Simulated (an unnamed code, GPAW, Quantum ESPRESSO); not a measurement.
# Monolayer T-TiS2: surface electronic structure, part 3 of 7

Aim: the bands that angle-resolved photoemission would see on monolayer T-TiS2, and the vacuum level.

unnamed code, Quantum ESPRESSO 7.5 and GPAW 26.7.0; DFT, PBEsol, plane-wave PAW, default files, scalar-relativistic (the session's first sound run).

So far, gap on the k-mesh (eV): step 3 (relaxation) 0.0578; step 4 (layer-resolved bands, DOS and potential) 0.0696.

## 5. Quantum ESPRESSO: self-consistent run

This step: DFT, PBEsol, plane waves, ultrasoft GBRV pseudopotentials, scalar-relativistic (Quantum ESPRESSO 7.5).

The main run's cell is run in Quantum ESPRESSO, with other potentials, to see which digits hang on the program.

Input file scf.in:

```
&control
  calculation = 'scf'
  prefix = 'pes'
  outdir = './tmp'
  pseudo_dir = './pp'
  tprnfor = .true.
/
&system
  ibrav = 0
  nat = 3
  ntyp = 2
  ecutwfc = 40.0
  ecutrho = 200.0
  occupations = 'smearing'
  nbnd = 20
  smearing = 'fd'
  degauss = 0.00147
/
&electrons
  conv_thr = 1.8e-08
  mixing_beta = 0.3
  electron_maxstep = 120
  mixing_mode = 'local-TF'
/
ATOMIC_SPECIES
S 32.0600 s_pbesol_v1.4.uspp.F.UPF
Ti 47.8670 ti_pbesol_v1.4.uspp.F.UPF
CELL_PARAMETERS angstrom
 3.412000000 0.000000000 0.000000000
 -1.706000000 2.954878678 0.000000000
 0.000000000 0.000000000 17.847500000
ATOMIC_POSITIONS crystal
S 0.333333333 0.666666667 0.577936155
Ti 0.000000000 -0.000000000 0.500000000
S 0.666666667 0.333333333 0.422063845
K_POINTS automatic
12 12 1 0 0 0
```

Run with:

```bash
$ OMP_NUM_THREADS=1 mpirun -n 4 pw.x -nk 4 -in scf.in > scf.out
```

What it wrote:

```text
Program PWSCF v.7.5 starts

     This program is part of the open-source Quantum ESPRESSO suite
     for quantum simulation of materials; please cite
         "P. Giannozzi et al., J. Phys.:Condens. Matter 21 395502 (2009);
         "P. Giannozzi et al., J. Phys.:Condens. Matter 29 465901 (2017);
         "P. Giannozzi et al., J. Chem. Phys. 152 154105 (2020);
          URL
     in publications or presentations arising from this work. More details at

     Parallel version (MPI & OpenMP), running on       4 processor cores
     Number of MPI processes:                 4
     Threads/MPI process:                     1

     MPI processes distributed on     1 nodes
     55995 MiB available memory on the printing compute node when the environment starts

     Current dimensions of program PWSCF are:
     Max number of different atomic species (ntypx) = 10
     Max number of k-points (npk) =  40000
     Max angular momentum in pseudopotentials (lmaxx) =  4
     Message from routine setup:
     using ibrav=0 with symmetry is DISCOURAGED, use correct ibrav instead

     K-points division:     npool     =       4
     Subspace diagonalization in iterative solution of the eigenvalue problem:
     a serial algorithm will be used

     G-vector sticks info
     --------------------
     sticks:   dense  smooth     PW     G-vecs:    dense   smooth      PW
     Sum         583     451    139                58081    41385    6933

     Using Slab Decomposition

     bravais-lattice index     =            0
     lattice parameter (alat)  =       6.4477  a.u.
     unit-cell volume          =    1214.2907 (a.u.)^3
     number of atoms/cell      =            3
     number of atomic types    =            2
     number of electrons       =        24.00
     number of Kohn-Sham states=           20
     kinetic-energy cutoff     =      40.0000  Ry
     charge density cutoff     =     200.0000  Ry
     scf convergence threshold =      1.8E-08
     mixing beta               =       0.3000
     number of iterations used =            8  local-TF  mixing
     Exchange-correlation= SLA  PW   PSX  PSC
                           (   1   4  10   8   0   0   0)

     celldm(1)=   6.447746  celldm(2)=   0.000000  celldm(3)=   0.000000
     celldm(4)=   0.000000  celldm(5)=   0.000000  celldm(6)=   0.000000

     crystal axes: (cart. coord. in units of alat)
               a(1) = (   1.000000   0.000000   0.000000 )
               a(2) = (  -0.500000   0.866025   0.000000 )
               a(3) = (   0.000000   0.000000   5.230803 )

     reciprocal axes: (cart. coord. in units 2 pi/alat)
               b(1) = (  1.000000  0.577350 -0.000000 )
               b(2) = (  0.000000  1.154701  0.000000 )
               b(3) = (  0.000000 -0.000000  0.191175 )

     PseudoPot. # 1 for S  read from file:
     ./pp/s_pbesol_v1.4.uspp.F.UPF
     Pseudo is Ultrasoft + core correction, Zval =  6.0
     Generated by new atomic code, or converted to UPF format
     Using radial grid of  907 points,  6 beta functions with:
                l(1) =   0
                l(2) =   0
                l(3) =   1
                l(4) =   1
                l(5) =   2
                l(6) =   2
     Q(r) pseudized with  8 coefficients,  rinner =    1.300   1.300   1.300
                                                       1.300   1.300

     PseudoPot. # 2 for Ti read from file:
     ./pp/ti_pbesol_v1.4.uspp.F.UPF
     Pseudo is Ultrasoft + core correction, Zval = 12.0
     Generated by new atomic code, or converted to UPF format
     Using radial grid of  851 points,  6 beta functions with:
                l(1) =   0
                l(2) =   0
                l(3) =   1
                l(4) =   1
                l(5) =   2
                l(6) =   2
     Q(r) pseudized with  6 coefficients,  rinner =    1.000   1.000   1.000
                                                       1.000   1.000

     atomic species   valence    mass     pseudopotential
     S                 6.00    32.06000     S ( 1.00)
     Ti               12.00    47.86700     Ti( 1.00)

     12 Sym. Ops., with inversion, found

   Cartesian axes

     site n.     atom                  positions (alat units)
         1        S      tau(   1) = (  -0.0000000   0.5773503   3.0230702  )
         2        Ti     tau(   2) = (   0.0000000   0.0000000   2.6154015  )
         3        S      tau(   3) = (   0.5000000   0.2886751   2.2077328  )

     number of k points=    19  Fermi-Dirac smearing, width (Ry)=  0.0015
                       cart. coord. in units 2pi/alat
        k(    1) = (   0.0000000   0.0000000   0.0000000), wk =   0.0138889
        k(    2) = (   0.0000000   0.0962250   0.0000000), wk =   0.0833333
        k(    3) = (   0.0000000   0.1924501   0.0000000), wk =   0.0833333
        k(    4) = (   0.0000000   0.2886751   0.0000000), wk =   0.0833333
        k(    5) = (   0.0000000   0.3849002   0.0000000), wk =   0.0833333
        k(    6) = (   0.0000000   0.4811252   0.0000000), wk =   0.0833333
        k(    7) = (   0.0000000  -0.5773503   0.0000000), wk =   0.0416667
        k(    8) = (   0.0833333   0.1443376   0.0000000), wk =   0.0833333
        k(    9) = (   0.0833333   0.2405626   0.0000000), wk =   0.1666667
        k(   10) = (   0.0833333   0.3367877   0.0000000), wk =   0.1666667
        k(   11) = (   0.0833333   0.4330127   0.0000000), wk =   0.1666667
        k(   12) = (   0.0833333   0.5292377   0.0000000), wk =   0.1666667
        k(   13) = (   0.1666667   0.2886751   0.0000000), wk =   0.0833333
        k(   14) = (   0.1666667   0.3849002   0.0000000), wk =   0.1666667
        k(   15) = (   0.1666667   0.4811252   0.0000000), wk =   0.1666667
        k(   16) = (   0.1666667   0.5773503   0.0000000), wk =   0.0833333
        k(   17) = (   0.2500000   0.4330127   0.0000000), wk =   0.0833333
        k(   18) = (   0.2500000   0.5292377   0.0000000), wk =   0.1666667
        k(   19) = (   0.3333333   0.5773503   0.0000000), wk =   0.0277778

     Dense  grid:    58081 G-vectors     FFT dimensions: (  30,  30, 160)

     Smooth grid:    41385 G-vectors     FFT dimensions: (  25,  25, 135)

     Check: negative core charge=   -0.000001

     Initial potential from superposition of free atoms

     starting charge      22.9999, renormalised to      24.0000

     negative rho (up, down):  4.003E-03 0.000E+00
     Starting wfcs are   18 randomized atomic wfcs +    2 random wfcs

[...]
total energy              =    -167.45899746 Ry
     estimated scf accuracy    <       0.00128783 Ry

     iteration #  9     ecut=    40.00 Ry     beta= 0.30
     Davidson diagonalization with overlap
     ethr =  5.10E-06,  avg # of iterations =  2.6

     negative rho (up, down):  5.625E-03 0.000E+00

     total energy              =    -167.45916979 Ry
     estimated scf accuracy    <       0.00031934 Ry

     iteration # 10     ecut=    40.00 Ry     beta= 0.30
     Davidson diagonalization with overlap
     ethr =  1.33E-06,  avg # of iterations =  6.8

     negative rho (up, down):  5.200E-03 0.000E+00

     total energy              =    -167.45919222 Ry
     estimated scf accuracy    <       0.00017650 Ry

     iteration # 11     ecut=    40.00 Ry     beta= 0.30
     Davidson diagonalization with overlap
     ethr =  7.35E-07,  avg # of iterations =  1.5

     negative rho (up, down):  3.923E-03 0.000E+00

     total energy              =    -167.45922331 Ry
     estimated scf accuracy    <       0.00002190 Ry

     iteration # 12     ecut=    40.00 Ry     beta= 0.30
     Davidson diagonalization with overlap
     ethr =  9.13E-08,  avg # of iterations =  5.0

     negative rho (up, down):  3.929E-03 0.000E+00

     total energy              =    -167.45922417 Ry
     estimated scf accuracy    <       0.00000179 Ry

     iteration # 13     ecut=    40.00 Ry     beta= 0.30
     Davidson diagonalization with overlap
     ethr =  7.48E-09,  avg # of iterations =  2.0

     negative rho (up, down):  3.938E-03 0.000E+00

     total energy              =    -167.45922474 Ry
     estimated scf accuracy    <       0.00000122 Ry

     iteration # 14     ecut=    40.00 Ry     beta= 0.30
     Davidson diagonalization with overlap
     ethr =  5.08E-09,  avg # of iterations =  1.0

     negative rho (up, down):  3.943E-03 0.000E+00

     total energy              =    -167.45922485 Ry
     estimated scf accuracy    <       0.00000006 Ry

     iteration # 15     ecut=    40.00 Ry     beta= 0.30
     Davidson diagonalization with overlap
     ethr =  2.67E-10,  avg # of iterations =  4.0

     negative rho (up, down):  3.948E-03 0.000E+00

     End of self-consistent calculation

          k = 0.0000 0.0000 0.0000 (  5227 PWs)   bands (ev):

   -58.9042 -35.2538 -35.1925 -35.1925 -15.0878 -13.7603  -6.1232  -4.3798
    -4.3798  -2.8391  -1.4764  -1.4764  -1.0850  -1.0850  -0.3460   2.2755
     2.2755   3.4043   3.8258   4.3399

          k = 0.0000 0.0962 0.0000 (  5217 PWs)   bands (ev):

   -58.9034 -35.2520 -35.2016 -35.1946 -15.0054 -13.7367  -6.0305  -4.6238
    -4.3475  -2.6343  -2.1971  -1.8987  -0.8925  -0.6769  -0.1905   1.9544
     2.2008   3.5365   3.9495   4.5019

          k = 0.0000 0.1925 0.0000 (  5221 PWs)   bands (ev):

   -58.9011 -35.2472 -35.2264 -35.2002 -14.7696 -13.6714  -5.7680  -5.0741
    -4.2695  -3.3256  -2.3952  -2.3747  -0.9436  -0.2427   0.0767   1.5040
     2.0688   3.9060   4.3016   4.9090

          k = 0.0000 0.2887 0.0000 (  5217 PWs)   bands (ev):

   -58.8980 -35.2605 -35.2402 -35.2079 -14.4177 -13.5800  -5.5425  -5.3553
    -4.4182  -4.2008  -2.7517  -2.4560  -1.1119  -0.0150   0.2570   1.5017
     2.0317   4.4764   4.8049   5.4436

          k = 0.0000 0.3849 0.0000 (  5195 PWs)   bands (ev):

   -58.8949 -35.2939 -35.2336 -35.2155 -14.0212 -13.4841  -5.9886  -5.3870
    -4.7309  -4.2001  -2.9182  -2.8727  -1.2628   0.0239   0.3404   1.9400
     2.1091   4.8491   5.3729   5.8707

          k = 0.0000 0.4811 0.0000 (  5156 PWs)   bands (ev):

   -58.8926 -35.3183 -35.2287 -35.2211 -13.6972 -13.4038  -6.5562  -5.5618
    -4.4277  -4.2495  -3.2698  -2.9463  -1.3640  -0.0066   0.3564   2.2033
     2.4292   4.6955   5.3523   6.3168

          k = 0.0000-0.5774 0.0000 (  5154 PWs)   bands (ev):

   -58.8917 -35.3272 -35.2269 -35.2232 -13.5765 -13.3640  -6.7984  -5.5808
    -4.3324  -4.2767  -3.3894  -2.9406  -1.4055  -0.0241   0.3469   2.2415
     2.6327   4.7071   5.0462   6.3996

          k = 0.0833 0.1443 0.0000 (  5225 PWs)   bands (ev):

   -58.9018 -35.2487 -35.2182 -35.1989 -14.8461 -13.6923  -5.8518  -4.9451
    -4.3091  -2.9148  -2.4523  -2.3874  -0.7691  -0.4456   0.0253   1.6694
     1.9999   3.7873   4.1885   4.7871

          k = 0.0833 0.2406 0.0000 (  5218 PWs)   bands (ev):

[...]
1.8327   4.2604   4.6317   5.2659

          k = 0.0833 0.3368 0.0000 (  5204 PWs)   bands (ev):

[...]
2.0168   4.9034   5.1499   5.8336

          k = 0.0833 0.4330 0.0000 (  5162 PWs)   bands (ev):

[...]
2.3431   5.0359   5.8919   5.9411

          k = 0.0833 0.5292 0.0000 (  5160 PWs)   bands (ev):

[...]
2.5549   5.0090   5.3775   6.6372

          k = 0.1667 0.2887 0.0000 (  5217 PWs)   bands (ev):

[...]
1.9330   4.8330   5.1218   5.7969

          k = 0.1667 0.3849 0.0000 (  5170 PWs)   bands (ev):

[...]
2.2833   5.4616   5.6489   6.3862

          k = 0.1667 0.4811 0.0000 (  5157 PWs)   bands (ev):

[...]
2.4320   5.5284   6.1627   6.5743

          k = 0.1667 0.5774 0.0000 (  5168 PWs)   bands (ev):

   -58.8910 -35.3155 -35.2445 -35.2254 -13.4696 -13.3467  -6.4916  -5.6342
    -4.4941  -4.3160  -3.8340  -3.4912  -0.7657   0.0613   0.2234   1.6943
     2.4148   5.7174   5.7529   7.1584

          k = 0.2500 0.4330 0.0000 (  5150 PWs)   bands (ev):

   -58.8917 -35.3012 -35.2495 -35.2269 -13.5744 -13.3887  -5.9307  -5.7665
    -4.6863  -4.2255  -4.1947  -3.2751  -0.4922   0.0198   0.1506   1.3919
     2.3739   5.8965   6.1406   6.8599

          k = 0.2500 0.5292 0.0000 (  5169 PWs)   bands (ev):

   -58.8906 -35.3023 -35.2633 -35.2246 -13.3988 -13.3449  -6.1077  -5.7140
    -5.0377  -4.2408  -3.9506  -3.6275  -0.4974   0.1083   0.1481   1.5514
     2.1966   6.1025   6.3545   6.8826

          k = 0.3333 0.5774 0.0000 (  5172 PWs)   bands (ev):

   -58.8902 -35.2856 -35.2856 -35.2237 -13.3317 -13.3317  -5.7462  -5.7462
    -5.5900  -4.1264  -3.8704  -3.8704  -0.4433   0.1450   0.1450   1.8101
     1.8101   6.1905   6.8279   6.8279

     the Fermi energy is    -1.4486 ev

!    total energy              =    -167.45922487 Ry
     estimated scf accuracy    <          1.9E-09 Ry
     smearing contrib. (-TS)   =      -0.00005018 Ry
     internal energy E=F+TS    =    -167.45917469 Ry

     The total energy is F=E-TS. E is the sum of the following terms:
     one-electron contribution =    -745.39942529 Ry
     hartree contribution      =     372.50881137 Ry
     xc contribution           =     -34.55120091 Ry
     ewald contribution        =     239.98264014 Ry

     convergence has been achieved in  15 iterations

     negative rho (up, down):  3.948E-03 0.000E+00

     Forces acting on atoms (cartesian axes, Ry/au):

     atom    1 type  1   force =     0.00000000    0.00000000    0.00224897
     atom    2 type  2   force =     0.00000000    0.00000000    0.00000000
     atom    3 type  1   force =     0.00000000    0.00000000   -0.00224897

     Total force =     0.003181     Total SCF correction =     0.000089

     XML data file, charge density, pseudopotentials, collected wavefunctions

     Called by init_run:

     Called by electrons:

     Called by c_bands:

     Called by *egterg:

     Called by h_psi:

     General routines

     Parallel routines

=------------------------------------------------------------------------------=
   JOB DONE.
=------------------------------------------------------------------------------=
```

This step gave:

| Property | Result |
| --- | --- |
| free energy | -2278.3988 eV |
| gap on the k-mesh | 0.07084 eV |

## 6. Quantum ESPRESSO: planar potential

pp.x writes the bare plus Hartree potential and average.x takes its planar mean, whose flat part in the vacuum is the vacuum level.

Input file pp.in:

```
&inputpp
  prefix = 'pes'
  outdir = './tmp'
  filplot = 'v.dat'
  plot_num = 11
/
```

Input file average.in:

```
1
v.dat
1.0
400
3
3.779
```

Run with:

```bash
$ OMP_NUM_THREADS=1 pp.x -in pp.in > pp.out
$ OMP_NUM_THREADS=1 average.x < average.in > average.out
```

What it wrote:

```text
[banner, memory and clock lines left out]
Program POST-PROC v.7.5 starts

          URL

     ./tmp/pes.save/

     IMPORTANT: XC functional enforced from input :
     Exchange-correlation= PBESOL
                           (   1   4  10   8   0   0   0)
     Any further DFT definition will be discarded
     Please, verify this is what you really want

     G-vector sticks info

     Check: negative core charge=   -0.000001

     negative rho (up, down):  3.948E-03 0.000E+00

     Calling punch_plot, plot_num =  11
     Writing data to file  v.dat
     Message from routine chdens:
     namelist plot not found or invalid, exiting
```

Hardware: 1 MPI rank.

Numbers from this step:

- ionisation potential, upper face: 5.798 eV
- upper vacuum level less the lowest empty level (Kohn–Sham affinity): 5.727 eV
- ionisation potential, lower face: 5.798 eV

From the valence-band maximum. The planar mean, electrostatic potential by z:

| z (Å) | planar mean, electrostatic potential (eV) |
| --- | --- |
| 0.0 | 5.80 |
| 0.5 | 5.80 |
| 1.0 | 5.80 |
| 1.5 | 5.80 |
| 2.0 | 5.80 |
| 2.5 | 5.80 |
| 3.0 | 5.80 |
| 3.5 | 5.80 |
| 4.0 | 5.80 |
| 4.5 | 5.79 |
| 5.0 | 5.78 |
| 5.5 | 5.73 |
| 6.0 | 5.46 |
| 6.5 | 4.10 |
| 7.0 | -2.21 |
| 7.5 | -11.2 |
| 8.0 | -7.37 |
| 8.5 | -9.39 |
| 9.0 | -14.2 |
| 9.5 | -7.11 |
| 10.0 | -9.41 |
| 10.5 | -9.61 |
| 11.0 | 0.726 |
| 11.5 | 4.75 |
| 12.0 | 5.59 |
| 12.5 | 5.75 |
| 13.0 | 5.79 |
| 13.5 | 5.80 |
| 14.0 | 5.80 |
| 14.5 | 5.80 |
| 15.0 | 5.80 |
| 15.5 | 5.80 |
| 16.0 | 5.80 |
| 16.5 | 5.80 |
| 17.0 | 5.80 |
| 17.5 | 5.80 |

(Continued in part 4 of 7.)

[Logs are printed without paths, hosts, clocks, repeated set-up lines and the standing remarks that a program may print on its own settings, such as how far it seeks lower states.]

[Hosts, paths, dates, database ids (printed as entryN), source tags and the programs' standing remarks are cut or masked in the printed files.]

[Maps of the electrostatic potential energy from the unnamed code leave out the sawtooth potential of an applied field or a dipole correction, so their vacuum need not be flat; work functions include it.]
